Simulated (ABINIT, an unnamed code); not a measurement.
# Quasiparticle gap of SnSe2 (P-3m1) in ABINIT, part 2 of 3

Aim: the G0W0 gap of SnSe2 (P-3m1) on PBE, step by step.

ABINIT 10.8.3; PBE and many-body steps on it, plane waves. Known limits of the many-body steps: not at the basis limit; no spin-orbit coupling; coarse k mesh.

So far. Step 2 (Ground state): The gap is indirect, with the least direct gap 0.28 eV higher.

## Step 3: Bands along the symmetry lines

Level of this step: DFT, PBE, plane waves, norm-conserving pseudopotentials (ABINIT).

Levels along a band path, at the cheap level, show where the edges lie and whether the meshes to come will hold them.

Contents of run.abi:

```
acell 3*1.0 Angstrom
rprim 
  3.810999999987 0.000000000003 0.000000000000
  -1.905499999996 3.300422813810 0.000000000000
  0.000000000000 0.000000000000 6.136000000000
ntypat 2
znucl 50 34
natom 3
typat 1 2 2
xred 
  0.000000000000 0.000000000000 0.000000000000
  0.333333333333 0.666666666667 0.249000000000
  0.666666666667 0.333333333333 0.751000000000
pp_dirpath "pseudos"
pseudos "Sn.upf, Se.upf"
ecut 48
iscf -2
irdden 1
kptopt 0
nkpt 75
kpt 
  0.00000000 0.00000000 0.00000000
  0.06250000 0.00000000 0.00000000
  0.12500000 0.00000000 0.00000000
  0.18750000 0.00000000 0.00000000
  0.25000000 0.00000000 0.00000000
  0.31250000 0.00000000 0.00000000
  0.37500000 0.00000000 0.00000000
  0.43750000 0.00000000 0.00000000
  0.50000000 0.00000000 0.00000000
  0.47916667 0.04166667 0.00000000
  0.45833333 0.08333333 0.00000000
  0.43750000 0.12500000 0.00000000
  0.41666666 0.16666666 0.00000000
  0.39583333 0.20833333 0.00000000
  0.37500000 0.25000000 0.00000000
  0.35416666 0.29166666 0.00000000
  0.33333333 0.33333333 0.00000000
  0.29166666 0.29166666 0.00000000
  0.25000000 0.25000000 0.00000000
  0.20833333 0.20833333 0.00000000
  0.16666666 0.16666666 0.00000000
  0.12500000 0.12500000 0.00000000
  0.08333333 0.08333333 0.00000000
  0.04166667 0.04166667 0.00000000
  0.00000000 0.00000000 0.00000000
  0.00000000 0.00000000 0.06250000
  0.00000000 0.00000000 0.12500000
  0.00000000 0.00000000 0.18750000
  0.00000000 0.00000000 0.25000000
  0.00000000 0.00000000 0.31250000
  0.00000000 0.00000000 0.37500000
  0.00000000 0.00000000 0.43750000
  0.00000000 0.00000000 0.50000000
  0.06250000 0.00000000 0.50000000
  0.12500000 0.00000000 0.50000000
  0.18750000 0.00000000 0.50000000
  0.25000000 0.00000000 0.50000000
  0.31250000 0.00000000 0.50000000
  0.37500000 0.00000000 0.50000000
  0.43750000 0.00000000 0.50000000
  0.50000000 0.00000000 0.50000000
  0.47916667 0.04166667 0.50000000
  0.45833333 0.08333333 0.50000000
  0.43750000 0.12500000 0.50000000
  0.41666666 0.16666666 0.50000000
  0.39583333 0.20833333 0.50000000
  0.37500000 0.25000000 0.50000000
  0.35416666 0.29166666 0.50000000
  0.33333333 0.33333333 0.50000000
  0.29166666 0.29166666 0.50000000
  0.25000000 0.25000000 0.50000000
  0.20833333 0.20833333 0.50000000
  0.16666666 0.16666666 0.50000000
  0.12500000 0.12500000 0.50000000
  0.08333333 0.08333333 0.50000000
  0.04166667 0.04166667 0.50000000
  0.00000000 0.00000000 0.50000000
  0.50000000 0.00000000 0.50000000
  0.50000000 0.00000000 0.43750000
  0.50000000 0.00000000 0.37500000
  0.50000000 0.00000000 0.31250000
  0.50000000 0.00000000 0.25000000
  0.50000000 0.00000000 0.18750000
  0.50000000 0.00000000 0.12500000
  0.50000000 0.00000000 0.06250000
  0.50000000 -0.00000000 0.00000000
  0.33333333 0.33333333 0.50000000
  0.33333333 0.33333333 0.43750000
  0.33333333 0.33333333 0.37500000
  0.33333333 0.33333333 0.31250000
  0.33333333 0.33333333 0.25000000
  0.33333333 0.33333333 0.18750000
  0.33333333 0.33333333 0.12500000
  0.33333333 0.33333333 0.06250000
  0.33333333 0.33333333 0.00000000
istwfk *1
nband 42
nbdbuf 2
tolwfr 1e-08
nstep 40
prtwf 0
prtvol 0
indata_prefix "in"
outdata_prefix "out"
tmpdata_prefix "tmp"
```

Run with:

```console
> OMP_NUM_THREADS=1 mpirun -n 8 abinit run.abi > log
```

Numbers of over 12 decimals in the logs are rounded to 6 here.

Log:

```text
.Version 10.8.3 of ABINIT. v10.8.2 released Aug 2026.

 Symmetries : space group P-3 m 1 (#164); Bravais hP (primitive hexag.)
[... echo of the input left out ...]
== DATASET  1 ==================================================================
-   mpi_nproc: 8, omp_nthreads: 1 (-1 if OMP is not activated)

--- !DatasetInfo
iteration_state: {dtset: 1, }
dimensions: {natom: 3, nkpt: 75, mband: 42, nsppol: 1, nspinor: 1, nspden: 1, mpw: 8310, }
cutoff_energies: {ecut:  48.0, pawecutdg:  -1.0, }
electrons: {nelect:   7.00000000E+01, charge:   0.00000000E+00, occopt:   1.00000000E+00, tsmear:   1.00000000E-02, }

 Real(R)+Recip(G) space primitive vectors, cartesian coordinates (Bohr,Bohr^-1):
 R(1)=  7.2017463  0.0000000  0.0000000  G(1)=  0.1388552  0.0801681  0.0000000
 R(2)= -3.6008731  6.2368952  0.0000000  G(2)=  0.0000000  0.1603362  0.0000000
 R(3)=  0.0000000  0.0000000 11.5953595  G(3)=  0.0000000  0.0000000  0.0862414
 Unit cell volume ucvol=  5.2082339E+02 bohr^3
 Angles (23,13,12)=  9.00000000E+01  9.00000000E+01  1.20000000E+02 degrees

 getcut: wavevector=  0.0000  0.0000  0.0000  ngfft=  48  48  75
         ecut(hartree)=     48.000   => boxcut(ratio)=   2.04626

--- Pseudopotential description ------------------------------------------------
- Sn Generated using ONCVPSP code by D. R. Hamann
- 50.00000  22.00000  171031                  znucl, zion, pspdat
12 -101130 2 -1 1628                          pspcod,pspxc,lmax,lloc,mmax
     nproj     2     2     2
  pspatm : epsatm=   27.31087254
         --- l  ekb(1:nproj) -->
             0    9.701792   -0.671203
             1    4.046855   -0.266328
             2   -2.346641   -0.600143
 pspatm: atomic psp has been read  and splines computed

- Se Generated using ONCVPSP code by D. R. Hamann
- 34.00000  24.00000  171031                  znucl, zion, pspdat
12 -101130 2 -1 1214                          pspcod,pspxc,lmax,lloc,mmax
     nproj     2     2     2
  pspatm : epsatm=   25.39064422
         --- l  ekb(1:nproj) -->
[...]
pspatm: atomic psp has been read  and splines computed

--------------------------------------------------------------------------------

================================================================================
 prteigrs : about to open file out_EIG
 Non-SCF case, kpt    1 (  0.00000  0.00000  0.00000), residuals and eigenvalues=
  8.42E-09  7.52E-09  4.48E-09  4.46E-09  7.81E-09  7.15E-09  1.95E-09  1.25E-09
  8.45E-09  1.50E-09  5.36E-09  1.55E-09  4.79E-09  3.70E-09  2.81E-09  4.57E-09
  1.19E-09  2.05E-09  8.40E-09  1.96E-09  2.15E-09  3.70E-09  1.58E-09  3.04E-09
[...]
6.59E-09  4.23E-06
 -7.4056E+00 -7.4056E+00 -5.1819E+00 -5.1819E+00 -5.1819E+00 -5.1819E+00
 -5.1802E+00 -5.1802E+00 -4.5436E+00 -2.9186E+00 -2.9186E+00 -2.9185E+00
 -1.5138E+00 -1.5138E+00 -1.5138E+00 -1.5138E+00 -1.5122E+00 -1.5122E+00
[...]
Non-SCF case, kpt    3 (  0.12500  0.00000  0.00000), residuals and eigenvalues=
[...]
2.28E-06  1.06E-04
[...]
Non-SCF case, kpt   74 (  0.33333  0.33333  0.06250), residuals and eigenvalues=
[...]
Non-SCF case, kpt   75 (  0.33333  0.33333  0.00000), residuals and eigenvalues=
[...]
7.1113E-02  7.1113E-02  8.4342E-02  1.5133E-01  1.5133E-01  2.5982E-01
  4.5238E-01  4.5238E-01  4.7301E-01  4.8056E-01  5.1716E-01  5.1716E-01

--- !ResultsGS
iteration_state: {dtset: 1, }
comment   : Summary of ground state results
lattice_vectors:
- [  7.2017463,   0.0000000,   0.0000000, ]
- [ -3.6008731,   6.2368952,   0.0000000, ]
- [  0.0000000,   0.0000000,  11.5953595, ]
lattice_lengths: [   7.20175,    7.20175,   11.59536, ]
lattice_angles: [ 90.000,  90.000, 120.000, ] # degrees, (23, 13, 12)
lattice_volume:   5.2082339E+02
convergence: {deltae:  0.000E+00, res2:  0.000E+00, residm:  9.986E-09, diffor:  0.000E+00, }
etotal    :  -8.98128066E+02
entropy   :   0.00000000E+00
fermie    :   2.07145501E-01
cartesian_stress_tensor: null
pressure_GPa: null
xred      :
- [  0.0000E+00,   0.0000E+00,   0.0000E+00, Sn]
- [  3.3333E-01,   6.6667E-01,   2.4900E-01, Se]
- [  6.6667E-01,   3.3333E-01,   7.5100E-01, Se]
cartesian_forces: null
force_length_stats: {min: null, max: null, mean: null, }

 Integrated electronic density in atomic spheres:
 ------------------------------------------------
 Atom  Sphere_radius  Integrated_density
[...]
================================================================================

 ----iterations are completed or convergence reached----

 Mean square residual over all n,k,spin=   45.089E-10; max=  99.857E-10
 reduced coordinates (array xred) for    3 atoms
[...]
0.333333333333      0.666666666667      0.249000000000
       0.666666666667      0.333333333333      0.751000000000

 cartesian coordinates (angstrom) at end:
    1      0.000000     0.000000     0.000000
    2     -1.67e-12     2.200282     1.527864
    3      1.905500     1.100141     4.608136
 length scales=  1.889726125908  1.889726125908  1.889726125908 bohr
              =  1.000000000000  1.000000000000  1.000000000000 angstroms
 prteigrs : about to open file out_EIG
 Eigenvalues (hartree) for nkpt=  75  k points:
 kpt#   1, nband= 42, wtk=  1.00000, kpt=  0.0000  0.0000  0.0000 (reduced coord)
[...]
kpt#   2, nband= 42, wtk=  1.00000, kpt=  0.0625  0.0000  0.0000 (reduced coord)
[...]
kpt#   3, nband= 42, wtk=  1.00000, kpt=  0.1250  0.0000  0.0000 (reduced coord)
[...]
kpt#  74, nband= 42, wtk=  1.00000, kpt=  0.3333  0.3333  0.0625 (reduced coord)
[...]
0.51886    0.51886
 kpt#  75, nband= 42, wtk=  1.00000, kpt=  0.3333  0.3333  0.0000 (reduced coord)
[...]
-0.57313   -0.57313   -0.57257   -0.22895   -0.22895   -0.06791    0.07111    0.07111
   0.08434    0.15133    0.15133    0.25982    0.45238    0.45238    0.47301    0.48056
   0.51716    0.51716

== END DATASET(S) ==============================================================
================================================================================

 -outvars: echo values of variables after computation  --------
            nband          42
             nkpt          75
          spgroup         164
 [... the other variables as echoed above ...]

 Calculation completed.
```

Hardware: 8 MPI ranks of Intel Xeon Platinum 8259CL at 2.50GHz (Skylake/Cascade Lake), shared host.

Numbers from this step:

```
gap                        : 0.7238 eV
k of the valence top       : 0.0833, 0.0833, 0
k of the conduction bottom : 0.5, 0, 0.3125
least direct gap           : 1.100 eV
```

The gap is 0.724 eV, −0.095 eV from the run before at this level.

The electronic bands at the labelled points (eV, zero at the top of the highest filled band):

```csv
point,band 32,band 33,band 34,band 35,band 36,band 37,band 38,band 39
Γ,-0.73,-0.43,-0.43,-0.05,1.05,2.92,4.61,4.61
halfway,-2.38,-2.03,-0.25,-0.17,1.96,3.93,5.38,5.69
M,-2.95,-2.72,-1.24,-0.35,1.12,3.77,5.41,5.45
halfway,-3.35,-2.91,-1.31,-1.26,1.52,5.27,5.30,6.44
K,-3.75,-3.39,-1.56,-1.56,1.39,6.63,6.63,7.19
halfway,-3.46,-1.46,-1.29,-0.19,2.17,4.94,5.14,5.70
Γ,-0.73,-0.43,-0.43,-0.05,1.05,2.92,4.61,4.61
halfway,-0.79,-0.79,-0.35,-0.35,1.90,2.92,4.47,4.47
A,-0.82,-0.82,-0.28,-0.28,2.41,2.89,4.34,4.34
halfway,-1.88,-1.79,-1.45,-0.46,1.68,4.48,5.66,5.78
L,-2.55,-2.03,-0.88,-0.74,0.83,4.24,4.82,5.80
halfway,-3.62,-2.80,-0.65,-0.46,1.74,4.66,5.30,5.63
H,-4.25,-3.76,-0.41,-0.41,2.51,4.71,4.71,6.21
halfway,-2.82,-1.93,-0.96,-0.86,2.20,4.53,5.82,5.94
A,-0.82,-0.82,-0.28,-0.28,2.41,2.89,4.34,4.34
jump to L,-2.55,-2.03,-0.88,-0.74,0.83,4.24,4.82,5.80
halfway,-2.64,-2.57,-0.85,-0.54,0.77,3.98,5.62,5.86
M,-2.95,-2.72,-1.24,-0.35,1.12,3.77,5.41,5.45
jump to H,-4.25,-3.76,-0.41,-0.41,2.51,4.71,4.71,6.21
halfway,-4.04,-3.58,-0.99,-0.99,1.91,5.58,5.58,6.72
K,-3.75,-3.39,-1.56,-1.56,1.39,6.63,6.63,7.19
```

## Step 4: Empty states on the mesh, 3×3×2 mesh, 202 bands

The sums over transitions need many empty states on a uniform mesh; this step solves for them.

Contents of run.abi:

```
acell 3*1.0 Angstrom
rprim 
  3.810999999987 0.000000000003 0.000000000000
  -1.905499999996 3.300422813810 0.000000000000
  0.000000000000 0.000000000000 6.136000000000
ntypat 2
znucl 50 34
natom 3
typat 1 2 2
xred 
  0.000000000000 0.000000000000 0.000000000000
  0.333333333333 0.666666666667 0.249000000000
  0.666666666667 0.333333333333 0.751000000000
pp_dirpath "pseudos"
pseudos "Sn.upf, Se.upf"
ecut 48
ngkpt 3 3 2
nshiftk 1
shiftk 0 0 0
kptopt 1
chksymbreak 0
iscf -2
irdden 1
istwfk *1
nband 202
nbdbuf 18
tolwfr 1e-09
nstep 60
prtvol 0
indata_prefix "in"
outdata_prefix "out"
tmpdata_prefix "tmp"
```

Log:

```text
.Version 10.8.3 of ABINIT. v10.8.2 released Aug 2026.

 Symmetries : space group P-3 m 1 (#164); Bravais hP (primitive hexag.)
[... echo of the input left out ...]
== DATASET  1 ==================================================================
-   mpi_nproc: 8, omp_nthreads: 1 (-1 if OMP is not activated)
-    --> not optimal distribution: autoparal keyword recommended in input file <--

--- !DatasetInfo
iteration_state: {dtset: 1, }
dimensions: {natom: 3, nkpt: 6, mband: 202, nsppol: 1, nspinor: 1, nspden: 1, mpw: 8305, }
cutoff_energies: {ecut:  48.0, pawecutdg:  -1.0, }
electrons: {nelect:   7.00000000E+01, charge:   0.00000000E+00, occopt:   1.00000000E+00, tsmear:   1.00000000E-02, }

 Real(R)+Recip(G) space primitive vectors, cartesian coordinates (Bohr,Bohr^-1):
 R(1)=  7.2017463  0.0000000  0.0000000  G(1)=  0.1388552  0.0801681  0.0000000
 R(2)= -3.6008731  6.2368952  0.0000000  G(2)=  0.0000000  0.1603362  0.0000000
 R(3)=  0.0000000  0.0000000 11.5953595  G(3)=  0.0000000  0.0000000  0.0862414
 Unit cell volume ucvol=  5.2082339E+02 bohr^3
 Angles (23,13,12)=  9.00000000E+01  9.00000000E+01  1.20000000E+02 degrees

 getcut: wavevector=  0.0000  0.0000  0.0000  ngfft=  48  48  75
         ecut(hartree)=     48.000   => boxcut(ratio)=   2.04626

--- Pseudopotential description ------------------------------------------------
- Sn Generated using ONCVPSP code by D. R. Hamann
- 50.00000  22.00000  171031                  znucl, zion, pspdat
12 -101130 2 -1 1628                          pspcod,pspxc,lmax,lloc,mmax
     nproj     2     2     2
  pspatm : epsatm=   27.31087254
         --- l  ekb(1:nproj) -->
             0    9.701792   -0.671203
             1    4.046855   -0.266328
             2   -2.346641   -0.600143
 pspatm: atomic psp has been read  and splines computed

- Se Generated using ONCVPSP code by D. R. Hamann
- 34.00000  24.00000  171031                  znucl, zion, pspdat
12 -101130 2 -1 1214                          pspcod,pspxc,lmax,lloc,mmax
     nproj     2     2     2
  pspatm : epsatm=   25.39064422
         --- l  ekb(1:nproj) -->
[...]
pspatm: atomic psp has been read  and splines computed

--------------------------------------------------------------------------------

================================================================================
 prteigrs : about to open file out_EIG
 Non-SCF case, kpt    1 (  0.00000  0.00000  0.00000), residuals and eigenvalues=
  8.35E-10  7.37E-10  7.44E-11  1.18E-10  8.55E-11  8.60E-11  8.24E-11  1.01E-10
  2.47E-10  2.53E-10  8.69E-10  1.36E-10  3.99E-10  3.75E-10  4.63E-10  4.83E-10
  5.66E-10  4.40E-10  3.75E-10  4.47E-10  3.70E-10  5.01E-10  6.55E-10  1.34E-10
[...]
1.29E-03  1.39E-03
 -7.4056E+00 -7.4056E+00 -5.1819E+00 -5.1819E+00 -5.1819E+00 -5.1819E+00
 -5.1802E+00 -5.1802E+00 -4.5436E+00 -2.9186E+00 -2.9186E+00 -2.9185E+00
 -1.5138E+00 -1.5138E+00 -1.5138E+00 -1.5138E+00 -1.5122E+00 -1.5122E+00
[...]
3.3206E+00  3.3206E+00  3.4023E+00  3.4391E+00  3.4391E+00  3.4455E+00
  3.4743E+00  3.4781E+00  3.4782E+00  3.4830E+00  3.4913E+00  3.4915E+00
  3.5054E+00  3.5393E+00  3.5477E+00  3.5589E+00
 prteigrs : prtvol=0 or 1, do not print more k-points.

--- !ResultsGS
iteration_state: {dtset: 1, }
comment   : Summary of ground state results
lattice_vectors:
- [  7.2017463,   0.0000000,   0.0000000, ]
- [ -3.6008731,   6.2368952,   0.0000000, ]
- [  0.0000000,   0.0000000,  11.5953595, ]
lattice_lengths: [   7.20175,    7.20175,   11.59536, ]
lattice_angles: [ 90.000,  90.000, 120.000, ] # degrees, (23, 13, 12)
lattice_volume:   5.2082339E+02
convergence: {deltae:  0.000E+00, res2:  0.000E+00, residm:  9.934E-10, diffor:  0.000E+00, }
etotal    :  -8.98128066E+02
entropy   :   0.00000000E+00
fermie    :   2.07145501E-01
cartesian_stress_tensor: null
pressure_GPa: null
xred      :
- [  0.0000E+00,   0.0000E+00,   0.0000E+00, Sn]
- [  3.3333E-01,   6.6667E-01,   2.4900E-01, Se]
- [  6.6667E-01,   3.3333E-01,   7.5100E-01, Se]
cartesian_forces: null
force_length_stats: {min: null, max: null, mean: null, }

 Integrated electronic density in atomic spheres:
 ------------------------------------------------
 Atom  Sphere_radius  Integrated_density
[...]
================================================================================

 ----iterations are completed or convergence reached----

 Mean square residual over all n,k,spin=   42.014E-11; max=  99.338E-11
 reduced coordinates (array xred) for    3 atoms
[...]
0.333333333333      0.666666666667      0.249000000000
       0.666666666667      0.333333333333      0.751000000000

 cartesian coordinates (angstrom) at end:
    1      0.000000     0.000000     0.000000
    2     -1.67e-12     2.200282     1.527864
    3      1.905500     1.100141     4.608136
 length scales=  1.889726125908  1.889726125908  1.889726125908 bohr
              =  1.000000000000  1.000000000000  1.000000000000 angstroms
 prteigrs : about to open file out_EIG
 Eigenvalues (hartree) for nkpt=   6  k points:
 kpt#   1, nband=202, wtk=  0.05556, kpt=  0.0000  0.0000  0.0000 (reduced coord)
[...]
3.29813    3.29813    3.32057    3.32057    3.40227    3.43908    3.43908    3.44552
   3.47433    3.47814    3.47816    3.48295    3.49134    3.49153    3.50538    3.53928
   3.54773    3.55893
 prteigrs : prtvol=0 or 1, do not print more k-points.

== END DATASET(S) ==============================================================
================================================================================

 -outvars: echo values of variables after computation  --------
            nband         202
             nkpt           6
          spgroup         164
 [... the other variables as echoed above ...]

 Calculation completed.
```

Numbers from this step:

```yaml
gap: 1.100 eV
k_of_the_valence_top: 0, 0, 0
k_of_the_conduction_bottom: 0, 0, 0
least_direct_gap: 1.100 eV
k_points_computed: 6
lowest_point_of_the_top_converged_band_above_the_valence_top: 80.1435 eV
```

On this mesh the gap is 1.100 eV. The earlier step found 0.819 eV, so this mesh misses an edge.

(Part 2 of 3 ends here.)

[Paths, hosts, dates, memory and timing lines, banners, echoed tables and standing remarks are left out of the program output.]

[Logs are printed without paths, hosts, clocks, repeated set-up lines and the standing remarks that a program may print on its own settings, such as how far it seeks lower states.]

[Runs of the session that timed out or met a known fault of the program may be left out.]

[Hosts, paths, dates, database ids (printed as entryN), source tags and the programs' standing remarks are cut or masked in the printed files.]

[G0W0 gaps are taken among the corrected bands and points alone; a level outside them can change the order at an edge.]

[Where the unnamed code stands beside ABINIT at settings called matched, ABINIT's density can come from a denser mesh and the files from another edition; pairs whose starting gaps differed by over 0.03 eV were left out, so agreement reads better than it is.]
